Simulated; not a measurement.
# Tuning the hybrid under G0W0: GaCuSe2 (I-42d), part 2 of 2

Aim: G0W0 for GaCuSe2 (I-42d) as the exact-exchange fraction of the start is raised.

G0W0 on a series of starts, plane waves, PAW. Known limits of the many-body steps: not at the basis limit; mesh may overstate the screening; d shell near the gap, gap tends to lie low; no spin-orbit coupling; coarse k mesh.

So far. Step 5 (Start PBE with 50 % exact exchange): Against the run with 4×4×4 mesh, 726 empty bands, screening to 150 eV, PAW set soft_1 files on PBE with 20 % exact exchange, the gap moves by +0.90 eV, while the start moved by +2.38 eV.

In doubt: one-shot GW on d or f shells is unsure, so the values of those runs are not to be relied on; masses and optical values from hybrid runs of this build are listed as unsure, which bears on the screening that GW takes from such a start.

## 6. Start PBE with 60 % exact exchange

This step: G0W0 on PBE (exact-exchange fraction 0.6), plane waves, PAW; PAW set soft_1.

Contents of input.yaml:

```yaml
crystal:
  lattice:
    - [-2.80955, 2.80955, 5.513]
    - [2.80955, -2.80955, 5.513]
    - [2.80955, 2.80955, -5.513]
  atoms:
    - { symbol: Ga, position: [0.5, 0.5, 0.0] }
    - { symbol: Ga, position: [0.25, 0.75, 0.5] }
    - { symbol: Cu, position: [0.0, 0.0, 0.0] }
    - { symbol: Cu, position: [0.75, 0.25, 0.5] }
    - { symbol: Se, position: [0.375, 0.37562, 0.50062] }
    - { symbol: Se, position: [0.62438, 0.125, 0.99938] }
    - { symbol: Se, position: [0.875, 0.87438, 0.49938] }
    - { symbol: Se, position: [0.12562, 0.625, 0.00062] }
kpoints:
  mp_grid: { grid: [4, 4, 4] }
hamiltonian:
  xc: { exchange: pbe, correlation: pbe, exx: { coeff: 0.6 } }
  pseudopotentials: { kind: paw, paw: { folder: soft_1 } }
scf:
  occupations: { method: fixed }
gw:
  n_empty_bands: 726
  ecut_chi: 150.0
  qp_bands: [v2, c2]
  qp_kpoints: band_edges
  screening: { model: contour_deformation }
```

Launch:

```sh
$ dft run input.yaml --threads 2 --pin off --max-ram 73728MiB --backend cuda --events-out ev --progress --plain --runs-dir out --devices 1 --max-vram 13GiB
```

Numbers of over 12 decimals in the logs are rounded to 6 here.

What it wrote:

```text
GPUs: using 1 of 1 available (devices: 1).
[...]
GPU FFT provider: cuFFT
GPU libraries: cuBLAS 13.8.2, cuFFT 12.4.0, cuSOLVER 12.3.4
Crystal: 8 atoms, lattice volume = 174.069 Å³
Basis set: ecut = 420 eV, 3451 PW (Γ)
Bands: 77, of which v1, the nominal top of the filled ones, is band 64 counted from 1 (63 counted from 0)
Symmetry: 8 space group operations
[...]
k-points: 13 of 64 (time reversal used)
[...]
1    65     12.0468   -10.3016    -3.4722   -12.9872  0.8563    11.2630    11.2602  root
     1    66     12.3576    -8.7474    -3.2347   -11.2873  0.8609    11.6651    11.6628  root
[...]
12    63      4.3824   -25.4256     2.6467   -24.4830  0.8296     6.0698     6.0866  root
    12    64      4.3824   -25.4256     2.6467   -24.4830  0.8296     6.0698     6.0866  root
    12    65     11.7771    -7.5778    -3.0893   -10.0164  0.8660    11.1283    11.1264  root
    12    66     11.7771    -7.5778    -3.0893   -10.0164  0.8660    11.1283    11.1264  root
[key lines of the parts left out:]
Free energy (F): -42712.124024 eV
Fermi energy:    5.769507 eV
```

Elapsed: 4.3 min, on 1 × NVIDIA H100 80GB HBM3 (shared by 6 runs) with 2 threads of AMD EPYC 7R13 (Zen 3), shared host; peak memory 3.7 GiB; 5.1 min of CPU time.

Numbers from this step:

| Item | Value |
| --- | --- |
| bands summed | 790 |
| RPA ε∞ on this mesh (eigenvalues) | 3.846, 3.846, 3.847 |
| plane waves in the screening matrix | 727 |
| G0W0 gap on the mesh | 2.622 eV |
| k of the valence top | 0, 0, 0 |
| k of the conduction bottom | 0, 0, 0 |
| starting gap on the mesh | 4.869 eV |
| least direct G0W0 gap on the computed points | 2.622 eV |

Against the run with 4×4×4 mesh, 726 empty bands, screening to 150 eV, PAW set soft_1 files on PBE with 50 % exact exchange, the gap moves by +0.29 eV, while the start moved by +0.82 eV.

## 7. Start PBE with 75 % exact exchange

This step: G0W0 on PBE (exact-exchange fraction 0.75), plane waves, PAW; PAW set soft_1.

Edit input.yaml of step 6 so:

```diff
@@ -17,3 +17,3 @@
 hamiltonian:
-  xc: { exchange: pbe, correlation: pbe, exx: { coeff: 0.6 } }
+  xc: { exchange: pbe, correlation: pbe, exx: { coeff: 0.75 } }
   pseudopotentials: { kind: paw, paw: { folder: soft_1 } }
```

What it wrote:

```text
GPUs: using 1 of 1 available (devices: 1).
[...]
GPU FFT provider: cuFFT
GPU libraries: cuBLAS 13.8.2, cuFFT 12.4.0, cuSOLVER 12.3.4
Crystal: 8 atoms, lattice volume = 174.069 Å³
Basis set: ecut = 420 eV, 3451 PW (Γ)
Bands: 77, of which v1, the nominal top of the filled ones, is band 64 counted from 1 (63 counted from 0)
Symmetry: 8 space group operations
[...]
k-points: 13 of 64 (time reversal used)
[...]
1    65     12.5676    -9.9543    -3.3838   -12.2107  0.8695    11.4450    11.4402  root
     1    66     12.7652    -8.2170    -3.1324   -10.4065  0.8745    11.8258    11.8223  root
[...]
12    63      3.5966   -23.7784     2.1812   -23.8206  0.8490     5.7977     5.8199  root
    12    64      3.5966   -23.7784     2.1812   -23.8206  0.8490     5.7977     5.8199  root
    12    65     12.1093    -7.1876    -3.0045    -9.3427  0.8786    11.2626    11.2599  root
    12    66     12.1093    -7.1876    -3.0045    -9.3427  0.8786    11.2626    11.2599  root
[key lines of the parts left out:]
Free energy (F): -42716.806011 eV
Fermi energy:    5.053649 eV
```

It took 4.1 min on 1 × NVIDIA H100 80GB HBM3 (shared by 6 runs) with 2 threads; peak memory 3.8 GiB.

Numbers from this step:

* bands summed: 790
* RPA ε∞ on this mesh (eigenvalues): 3.414, 3.414, 3.416
* plane waves in the screening matrix: 727
* G0W0 gap on the mesh: 3.046 eV
* k of the valence top: 0, 0, 0
* k of the conduction bottom: 0, 0, 0
* starting gap on the mesh: 6.122 eV
* least direct G0W0 gap on the computed points: 3.046 eV

Against the run with 4×4×4 mesh, 726 empty bands, screening to 150 eV, PAW set soft_1 files on PBE with 60 % exact exchange, the gap moves by +0.42 eV, while the start moved by +1.25 eV.

## 8. Start Hartree-Fock

This step: G0W0 on Hartree-Fock, plane waves, PAW; PAW set soft_1.

Edit input.yaml of step 7 so:

```diff
@@ -17,3 +17,3 @@
 hamiltonian:
-  xc: { exchange: pbe, correlation: pbe, exx: { coeff: 0.75 } }
+  xc: hf
   pseudopotentials: { kind: paw, paw: { folder: soft_1 } }
```

What it wrote:

```text
GPUs: using 1 of 1 available (devices: 1).
[...]
GPU FFT provider: cuFFT
GPU libraries: cuBLAS 13.8.2, cuFFT 12.4.0, cuSOLVER 12.3.4
Crystal: 8 atoms, lattice volume = 174.069 Å³
Basis set: ecut = 420 eV, 3451 PW (Γ)
Bands: 77, of which v1, the nominal top of the filled ones, is band 64 counted from 1 (63 counted from 0)
Symmetry: 8 space group operations
[...]
k-points: 13 of 64 (time reversal used)
[...]
1    65     14.9219    -9.5787    -3.0685    -9.5949  0.8878    11.8949    11.8695  root
     1    66     15.0160    -7.6700    -2.8180    -7.6837  0.8927    12.2332    12.2117  root
[...]
12    63      3.7654   -21.9010     1.8116   -21.8862  0.8738     5.5514     5.5622  root
    12    64      3.7654   -21.9010     1.8116   -21.8862  0.8738     5.5514     5.5622  root
    12    65     14.3170    -6.6675    -2.7122    -6.6810  0.8960    11.6379    11.6183  root
    12    66     14.3170    -6.6675    -2.7122    -6.6810  0.8960    11.6379    11.6183  root
[key lines of the parts left out:]
Free energy (F): -42385.074793 eV
Fermi energy:    5.299781 eV
```

It took 4.4 min on 1 × NVIDIA H100 80GB HBM3 (shared by 6 runs) with 2 threads; peak memory 3.7 GiB; 5.2 min of CPU time.

This step gave:

| Item | Value |
| --- | --- |
| bands summed | 790 |
| RPA ε∞ on this mesh (eigenvalues) | 2.895, 2.895, 2.896 |
| plane waves in the screening matrix | 727 |
| G0W0 gap on the mesh | 3.717 eV |
| k of the valence top | 0, 0, 0 |
| k of the conduction bottom | 0, 0, 0 |
| starting gap on the mesh | 8.307 eV |
| least direct G0W0 gap on the computed points | 3.717 eV |

Against the run with 4×4×4 mesh, 726 empty bands, screening to 150 eV, PAW set soft_1 files on PBE with 75 % exact exchange, the gap moves by +0.67 eV, while the start moved by +2.19 eV.

## 9. The series

All with 4×4×4 mesh, 726 empty bands, screening to 150 eV, PAW set soft_1 files. The hybrids mix exact exchange into PBE; the row at zero is PBE, and that at one is Hartree-Fock, without correlation. Times are wall times on 1 × NVIDIA H100 80GB HBM3 (shared by 6 runs) with 2 threads of AMD EPYC 7R13 (Zen 3), shared host, good to a factor of about two.

```
exact-exchange fraction  starting gap (eV)  G0W0 gap (eV)  shift (eV)  mean RPA ε∞     time
                      0               0.23           0.69       +0.46        75.82  2.2 min
                   0.05               0.57           0.92       +0.34        16.71  3.8 min
                    0.2               1.67           1.44       −0.23         6.73  3.7 min
                    0.5               4.04           2.33       −1.71         4.23  3.6 min
                    0.6               4.87           2.62       −2.25         3.85  4.3 min
                   0.75               6.12           3.05       −3.08         3.41  4.1 min
                      1               8.31           3.72       −4.59         2.90  4.4 min
```

How the two edges are built up, in eV (the quasiparticle level is the starting level plus Σx plus Σc less Vxc):

| run | edge | start | Σx | Σc | Vxc | Z | QP |
| --- | --- | --- | --- | --- | --- | --- | --- |
| PBE | valence top | 8.54 | -31.69 | 4.60 | -26.75 | 0.67 | 8.20 |
| PBE | conduction bottom | 8.77 | -11.19 | -3.57 | -14.89 | 0.73 | 8.90 |
| Hartree-Fock | valence top | 5.30 | -22.69 | 1.58 | -22.66 | 0.88 | 6.86 |
| Hartree-Fock | conduction bottom | 13.61 | -8.89 | -3.06 | -8.92 | 0.89 | 10.58 |

For a hybrid start, Vxc holds its share of exact exchange.

## 10. Outcome

| Quantity | Value |
| --- | --- |
| PBE | start 0.23 eV, G0W0 0.69 eV |
| PBE with 5 % exact exchange | start 0.57 eV, G0W0 0.92 eV |
| PBE with 20 % exact exchange | start 1.67 eV, G0W0 1.44 eV |
| PBE with 50 % exact exchange | start 4.04 eV, G0W0 2.33 eV |
| PBE with 60 % exact exchange | start 4.87 eV, G0W0 2.62 eV |
| PBE with 75 % exact exchange | start 6.12 eV, G0W0 3.05 eV |
| Hartree-Fock | start 8.31 eV, G0W0 3.72 eV |
| known limits | not at the basis limit; mesh may overstate the screening; d shell near the gap, gap tends to lie low; no spin-orbit coupling; coarse k mesh |

**Reading.** From 0 to 1 the starting gap changes by +8.08 eV and the G0W0 gap by +3.02 eV, while the mean ε∞ goes from 75.82 to 2.90. Against experiment, by G0W0@PBE: the gap of 0.69 eV lies −1.01 eV from the measured 1.7 eV (transport, 2018); the gap of 0.69 eV lies −1.03 eV from the measured 1.72 eV (transport, 2018). The fundamental gap at the top of the series is 3.72 eV. These are gaps on a coarse mesh. The calculation has static nuclei and no excitons; a measured gap holds zero-point and thermal motion, which mostly lowers it. Bands and cutoff are finite, so the gap is not at the basis limit. The miss can reach some tenths of an eV and take either sign; the mesh is an error of its own. The 4×4×4 mesh is coarse for this cell (its supercell is 27 Å along the shortest edge). The RPA ε∞ on it, from the PBE start, is 45.69 and 136.09; such meshes misread the long-range screening, most where the gap is narrow. The program warns that the mesh is coarse for exact exchange, which bears on the hybrid start's gap. For the PBE start: The RPA ε∞ on this mesh reaches over 25; with a narrow direct gap a coarse mesh can overstate it, and the correction is then too small. A d shell, filled or nearly so, lies near the gap. One-shot GW converges very slowly in bands there, not always from below, and on a semilocal start the gap tends to come out low; starts rich in exact exchange can overshoot instead. The many-body steps are scalar-relativistic: spin-orbit coupling is not in them.

[Paths, hosts, dates, memory and timing lines, banners, echoed tables and standing remarks are left out of the program output.]

[Logs are printed without paths, hosts, clocks, repeated set-up lines and the standing remarks that a program may print on its own settings, such as how far it seeks lower states.]

[Runs of the session that timed out or met a known fault of the program may be left out.]

[Cells called generated may have been cut or substituted from an entry of the Crystallography Open Database or the Materials Project.]

[Hosts, paths, dates, database ids (printed as entryN), source tags and the programs' standing remarks are cut or masked in the printed files.]
